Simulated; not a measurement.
Two G0W0 runs on SiS2 (layers cut from the bulk crystal).

The cell holds 12 atoms: 8 S and 4 Si. Its edges and angles: a = 7.535 Å, b = 5.792 Å, c = 29.600 Å, α = 90.0°, β = 90.0°, γ = 90.0°. It derives from SiS2. Vacuum lies along c.

```xyz
12
Lattice="7.5351 0.0000 0.0000 0.0000 5.7924 0.0000 0.0000 0.0000 29.6000" Properties=species:S:1:pos:R:3
S     4.7795    0.0377   13.2099
S     6.5231    2.9339   13.2099
S     0.8684    5.7258   13.4505
S     2.8992    2.8296   13.4505
Si    6.5138    4.9070   14.0291
Si    4.7889    2.0108   14.0291
Si    2.7462    3.0359   15.5709
Si    1.0213    0.1397   15.5709
S     6.6667    5.1133   16.1495
S     4.6360    2.2171   16.1495
S     1.0120    2.1128   16.3901
S     2.7556    5.0090   16.3901
```

The structure was relaxed with PBEsol-D3(BJ). The runs that relaxed it are not among those shown.

The first (start PBEsol, 2×2×1 mesh, 1037 empty bands, screening to 50 eV, PAW set soft_1 files; 4 threads of Intel Xeon 6975P-C (Granite Rapids), shared host) gave, on its mesh: starting gap 3.23 eV, G0W0 gap 5.31 eV, mean of 1 + 4πα/V (set by the cell height) 1.62, 6.2 min.

Question: The second changes empty bands from 1037 to 434 and screening cutoff (eV) from 50.0 to 28. What does it give?

It gave: starting gap 3.23 eV, G0W0 gap 5.29 eV, mean of 1 + 4πα/V (set by the cell height) 1.62, 85 s. The G0W0 gap moves by −0.02 eV, +0.00 eV from the start and −0.02 eV from the correction. Σc changes by +0.24 eV at the valence top and +0.22 eV at the conduction bottom, and Σx − Vxc between them by +0.00 eV.

Limits: not at the basis limit; coarse mesh for a sheet.

[Paths, hosts, dates, memory and timing lines, banners, echoed tables and standing remarks are left out of the program output.]

[Logs are printed without paths, hosts, clocks, repeated set-up lines and the standing remarks that a program may print on its own settings, such as how far it seeks lower states.]

[Runs of the session that timed out or met a known fault of the program may be left out.]

[Cells called generated may have been cut or substituted from an entry of the Crystallography Open Database or the Materials Project.]

[Hosts, paths, dates, database ids (printed as entryN), source tags and the programs' standing remarks are cut or masked in the printed files.]
